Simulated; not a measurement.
# How many bands does the GW gap of Ta3N5 (Cmcm) need?, part 2 of 2

Wanted: a G0W0 gap for Ta3N5 (Cmcm) that is converged in bands and cutoff, or an estimate of the limit.

G0W0 on PBE, plane waves, PAW. Known limits of the many-body steps: not at the basis limit; no spin-orbit coupling.

So far. Step 2 (300 empty bands, screening to 75 eV): The gap on the mesh goes from 1.26 eV to 1.60 eV, a correction of +0.34 eV. Between the two edge states, bare exchange in place of the xc potential would open the gap by 7.62 eV, and correlation takes back 7.28 eV.

## (3) 849 empty bands, screening to 150 eV

Another rung: the empty bands reach about as high as the screening cutoff, so the two stay in balance.

File input.yaml:

```yaml
crystal:
  lattice:
    - [1.9431, -5.1059, 0.0]
    - [1.9431, 5.1059, 0.0]
    - [0.0, 0.0, 10.2624]
  atoms:
    - { symbol: Ta, position: [0.8029, 0.1971, 0.25] }
    - { symbol: Ta, position: [0.1971, 0.8029, 0.75] }
    - { symbol: Ta, position: [0.86545, 0.13455, 0.55906] }
    - { symbol: Ta, position: [0.13455, 0.86545, 0.05906] }
    - { symbol: Ta, position: [0.13455, 0.86545, 0.44094] }
    - { symbol: Ta, position: [0.86545, 0.13455, 0.94094] }
    - { symbol: "N", position: [0.23678, 0.76322, 0.25] }
    - { symbol: "N", position: [0.76322, 0.23678, 0.75] }
    - { symbol: "N", position: [0.95299, 0.04701, 0.11949] }
    - { symbol: "N", position: [0.04701, 0.95299, 0.61949] }
    - { symbol: "N", position: [0.04701, 0.95299, 0.88051] }
    - { symbol: "N", position: [0.95299, 0.04701, 0.38051] }
    - { symbol: "N", position: [0.69138, 0.30862, 0.07378] }
    - { symbol: "N", position: [0.30862, 0.69138, 0.57378] }
    - { symbol: "N", position: [0.30862, 0.69138, 0.92622] }
    - { symbol: "N", position: [0.69138, 0.30862, 0.42622] }
kpoints:
  mp_grid: { grid: [4, 4, 2] }
hamiltonian:
  xc: pbe
scf:
  occupations: { method: fixed }
gw:
  n_empty_bands: 849
  ecut_chi: 150.0
  qp_bands: [v4, c4]
  qp_kpoints: band_edges
  screening: { model: contour_deformation }
```

Run with:

```sh
$ dft run input.yaml --threads 3 --pin off --max-ram 64512MiB --backend cuda --events-out ev --progress --plain --runs-dir out --devices 1 --max-vram 24GiB  # rebuilt from the run's record
```

Numbers of over 12 decimals in the logs are rounded to 6 here.

Log:

```text
GPUs: using 1 of 1 available (devices: 1).
[...]
GPU FFT provider: cuFFT
GPU libraries: cuBLAS 13.8.2, cuFFT 12.4.0, cuSOLVER 12.3.4
Crystal: 16 atoms, lattice volume = 203.632 Å³
Basis set: ecut = 420 eV, 3985 PW (Γ)
Bands: 80, of which v1, the nominal top of the filled ones, is band 64 counted from 1 (63 counted from 0)
Symmetry: 8 space group operations
[...]
k-points: 14 of 32
[...]
GPU buffer pool allocated for 115200 grid points (all kernels)
[...]
SCF iter   1: F=—  HF=-63450.146018 eV  |F-HF|=—  |Δ(HF+E_count)|=         —  Δρ=7.61e-3  dr2=1.04e-1  ethr=1.77e-3  ⟨swp⟩=5.0  Hψ=3872  notcnv=0  defer=188
[...]
SCF iter   8: F=-63450.127290 eV  HF=-63450.127290 eV  |F-HF|=3.65e-8  |Δ(HF+E_count)|=   4.78e-7  Δρ=2.83e-6  dr2=2.91e-8  ethr=7.81e-11  ⟨swp⟩=12.2  Hψ=4376  notcnv=0
SCF 1 converged in 8 iterations: F = -63450.127290 eV  dr2 = 2.91e-8
[...]
NSCF: frozen V_eff on 14 k-points
[...]
G₀W₀ screening: q 1/14
[... further progress lines ...]
[...]
SCF converged after 8 iterations
Free energy (F): -63450.127290 eV
[...]
Internal energy: -63450.127290 eV  (E = F + TS)
E sigma→0 (E₀):  -63450.127290 eV
Fermi energy:    11.948418 eV
[...]
--- Band table (eV; the first three rows and the last of 14) ---
  k-point 0: bands = [... 60 lower, 11.1429, 11.4518, 11.6803, 11.9484, 13.4463, 13.7568, 14.1455, 14.4577, ... 12 higher]
  k-point 1: bands = [... 60 lower, 11.2494, 11.2494, 11.4189, 11.4189, 13.6297, 13.6297, 14.5215, 14.5215, ... 12 higher]
  k-point 2: bands = [... 60 lower, 11.0654, 11.1988, 11.3537, 11.8586, 13.9685, 14.5524, 14.6950, 14.8948, ... 12 higher]
  k-point 13: bands = [... 60 lower, 10.7828, 10.7828, 11.3715, 11.3715, 13.5783, 13.5783, 14.7007, 14.7007, ... 12 higher]
[...]
bands read: the sum over 913 bands ends inside a degenerate multiplet in 7 slots, whose members it reads at an even weight; the widest, k=1: bands 913 to 914 (counted from 1) at 1/2 each
[...]
0    61     11.1429   -21.2686     2.8263   -18.1515  0.7427    10.8507    10.8522  root
     0    62     11.4518   -21.6288     2.8476   -18.5266  0.7428    11.1959    11.1971  root
     0    63     11.6803   -22.5229     2.8967   -19.4031  0.7500    11.4563    11.4571  root
     0    64     11.9484   -21.4148     2.4205   -18.7960  0.7492    11.7495    11.7501  root
     0    65     13.4463   -13.2793    -4.7252   -18.3331  0.7753    13.7766    13.7749  root
     0    66     13.7568   -13.7478    -4.6067   -18.6958  0.7712    14.1000    14.0981  root
     0    67     14.1455   -13.5302    -4.6803   -18.5527  0.7712    14.4898    14.4878  root
     0    68     14.4577   -13.1757    -5.2373   -18.7799  0.7630    14.8273    14.8245  root
[...]
13    65     13.5783   -13.5316    -4.5719   -18.4226  0.7722    13.8991    13.8974  root
    13    66     13.5783   -13.5316    -4.5719   -18.4226  0.7722    13.8991    13.8974  root
    13    67     14.7007   -13.2372    -4.6009   -18.2011  0.7667    15.0661    15.0637  root
    13    68     14.7007   -13.2372    -4.6009   -18.2011  0.7667    15.0661    15.0637  root
```

Elapsed: 75 s, on 1 × NVIDIA H100 80GB HBM3 (shared by 3 runs) with 3 threads of AMD EPYC 7R13 (Zen 3), shared host; peak memory 3.7 GiB; 2.2 min of CPU time.

This step gave:

| Item | Value |
| --- | --- |
| bands summed | 913 |
| RPA ε∞ on this mesh (eigenvalues) | 10.29, 10.30, 12.79 |
| plane waves in the screening matrix | 853 |
| q-points in the mesh | 32 |
| G0W0 gap on the mesh | 1.763 eV |
| k of the valence top | 0, 0, 0 |
| k of the conduction bottom | -0.5, -0.5, 0 |
| starting gap on the mesh | 1.262 eV |
| Z at the valence top | 0.7492 |
| Z at the conduction bottom | 0.7786 |
| least direct G0W0 gap on the computed points | 1.992 eV |

Against the run with 4×4×2 mesh, 300 empty bands, screening to 75 eV, the gap moves by +0.16 eV.

## (4) Changing the frequency model: 4×4×2 mesh, 849 empty bands, screening to 150 eV, plasmon pole

A plasmon pole stands in for the full frequency dependence of the screening; this run shows what that costs in accuracy.

Edit input.yaml of step 3 so:

```diff
@@ -33,2 +33,2 @@
   qp_kpoints: band_edges
-  screening: { model: contour_deformation }
+  screening: { model: godby_needs }
```

Log:

```text
GPUs: using 1 of 1 available (devices: 1).
[...]
GPU FFT provider: cuFFT
GPU libraries: cuBLAS 13.8.2, cuFFT 12.4.0, cuSOLVER 12.3.4
Crystal: 16 atoms, lattice volume = 203.632 Å³
Basis set: ecut = 420 eV, 3985 PW (Γ)
Bands: 80, of which v1, the nominal top of the filled ones, is band 64 counted from 1 (63 counted from 0)
Symmetry: 8 space group operations
[...]
k-points: 14 of 32
[...]
0    68     14.4577   -13.1757    -5.2027   -18.7799  0.8094    14.8600    14.8592  root
[...]
13    65     13.5783   -13.5316    -4.5537   -18.4226  0.8101    13.9160    13.9156  root
    13    66     13.5783   -13.5316    -4.5537   -18.4226  0.8101    13.9160    13.9156  root
    13    67     14.7007   -13.2372    -4.5548   -18.2011  0.8061    15.1105    15.1099  root
    13    68     14.7007   -13.2372    -4.5548   -18.2011  0.8061    15.1105    15.1099  root
[key lines of the parts left out:]
SCF converged after 8 iterations
Free energy (F): -63450.127290 eV
Fermi energy:    11.948418 eV
```

Elapsed: 2.1 min, on 1 × NVIDIA H100 80GB HBM3 (shared by 3 runs) with 3 threads; peak memory 6 GiB; 4.6 min of CPU time.

Numbers from this step:

- bands summed: 913
- plasmon-pole fit frequency: 29.44 eV
- RPA ε∞ on this mesh (eigenvalues): 10.29, 10.30, 12.79
- plane waves in the screening matrix: 853
- G0W0 gap on the mesh: 1.682 eV
- k of the valence top: 0, 0, 0
- k of the conduction bottom: -0.5, -0.5, 0
- starting gap on the mesh: 1.262 eV
- least direct G0W0 gap on the computed points: 1.917 eV

Against the run with 4×4×2 mesh, 849 empty bands, screening to 150 eV, the gap moves by −0.08 eV.

## (5) Convergence and cost

Times are wall times on 1 × NVIDIA H100 80GB HBM3 (shared by 3 runs) with 3 threads of AMD EPYC 7R13 (Zen 3), shared host, good to a factor of about two.

```csv
mesh,files,frequency,bands summed,cutoff (eV),start (eV),G0W0 (eV),time,host memory (GiB)
4×4×2,default PAW,contour deformation,364,75,1.262,1.599,19 s,1.7
4×4×2,default PAW,contour deformation,913,150,1.262,1.763,75 s,3.7
4×4×2,default PAW,plasmon pole,913,150,1.262,1.682,2.1 min,6.0
```

How the two edges are built up, in eV (the quasiparticle level is the starting level plus Σx plus Σc less Vxc):

```csv
run,edge,start,Σx,Σc,Vxc,Z,QP
364 bands,valence top,11.95,-21.41,2.88,-18.80,0.76,12.21
364 bands,conduction bottom,13.21,-12.99,-4.40,-17.99,0.78,13.80
913 bands,valence top,11.95,-21.41,2.42,-18.80,0.75,11.75
913 bands,conduction bottom,13.21,-12.99,-4.69,-17.99,0.78,13.51
```

## (6) What came out

```yaml
364_bands_75_ev: 1.599 eV
913_bands_150_ev: 1.763 eV
estimated_limit_in_bands_and_cutoff: 1.87 eV
mesh_and_start: 4×4×2, PBE
```

A line in one over the bands through the two rungs gives 1.87 eV, +0.11 eV from the top rung; with two points alone it is an unchecked estimate. The rungs stand 0.27 eV (364 bands) and 0.11 eV (913 bands) from it. From 364 to 913 bands the gap moves by +0.16 eV while the time grows 4.0-fold. Σc changes by −0.46 eV at the valence top and −0.29 eV at the conduction bottom, so the levels themselves move more than the gap between them. The plasmon-pole model gives −0.08 eV against contour deformation, 16 % of the correction, and saved no time in this program. The 4×4×2 mesh misses a band edge: over a band path and its finer mesh (run apart) the PBE gap is 1.21 eV, so the G0W0 gap over the zone may lie about 0.05 eV below its value on the mesh. The many-body steps are scalar-relativistic: spin-orbit coupling is not in them.

[Paths, hosts, dates, memory and timing lines, banners, echoed tables and standing remarks are left out of the program output.]

[Logs are printed without paths, hosts, clocks, repeated set-up lines and the standing remarks that a program may print on its own settings, such as how far it seeks lower states.]

[Runs of the session that timed out or met a known fault of the program may be left out.]

[Cells called generated may have been cut or substituted from an entry of the Crystallography Open Database or the Materials Project.]

[Hosts, paths, dates, database ids (printed as entryN), source tags and the programs' standing remarks are cut or masked in the printed files.]
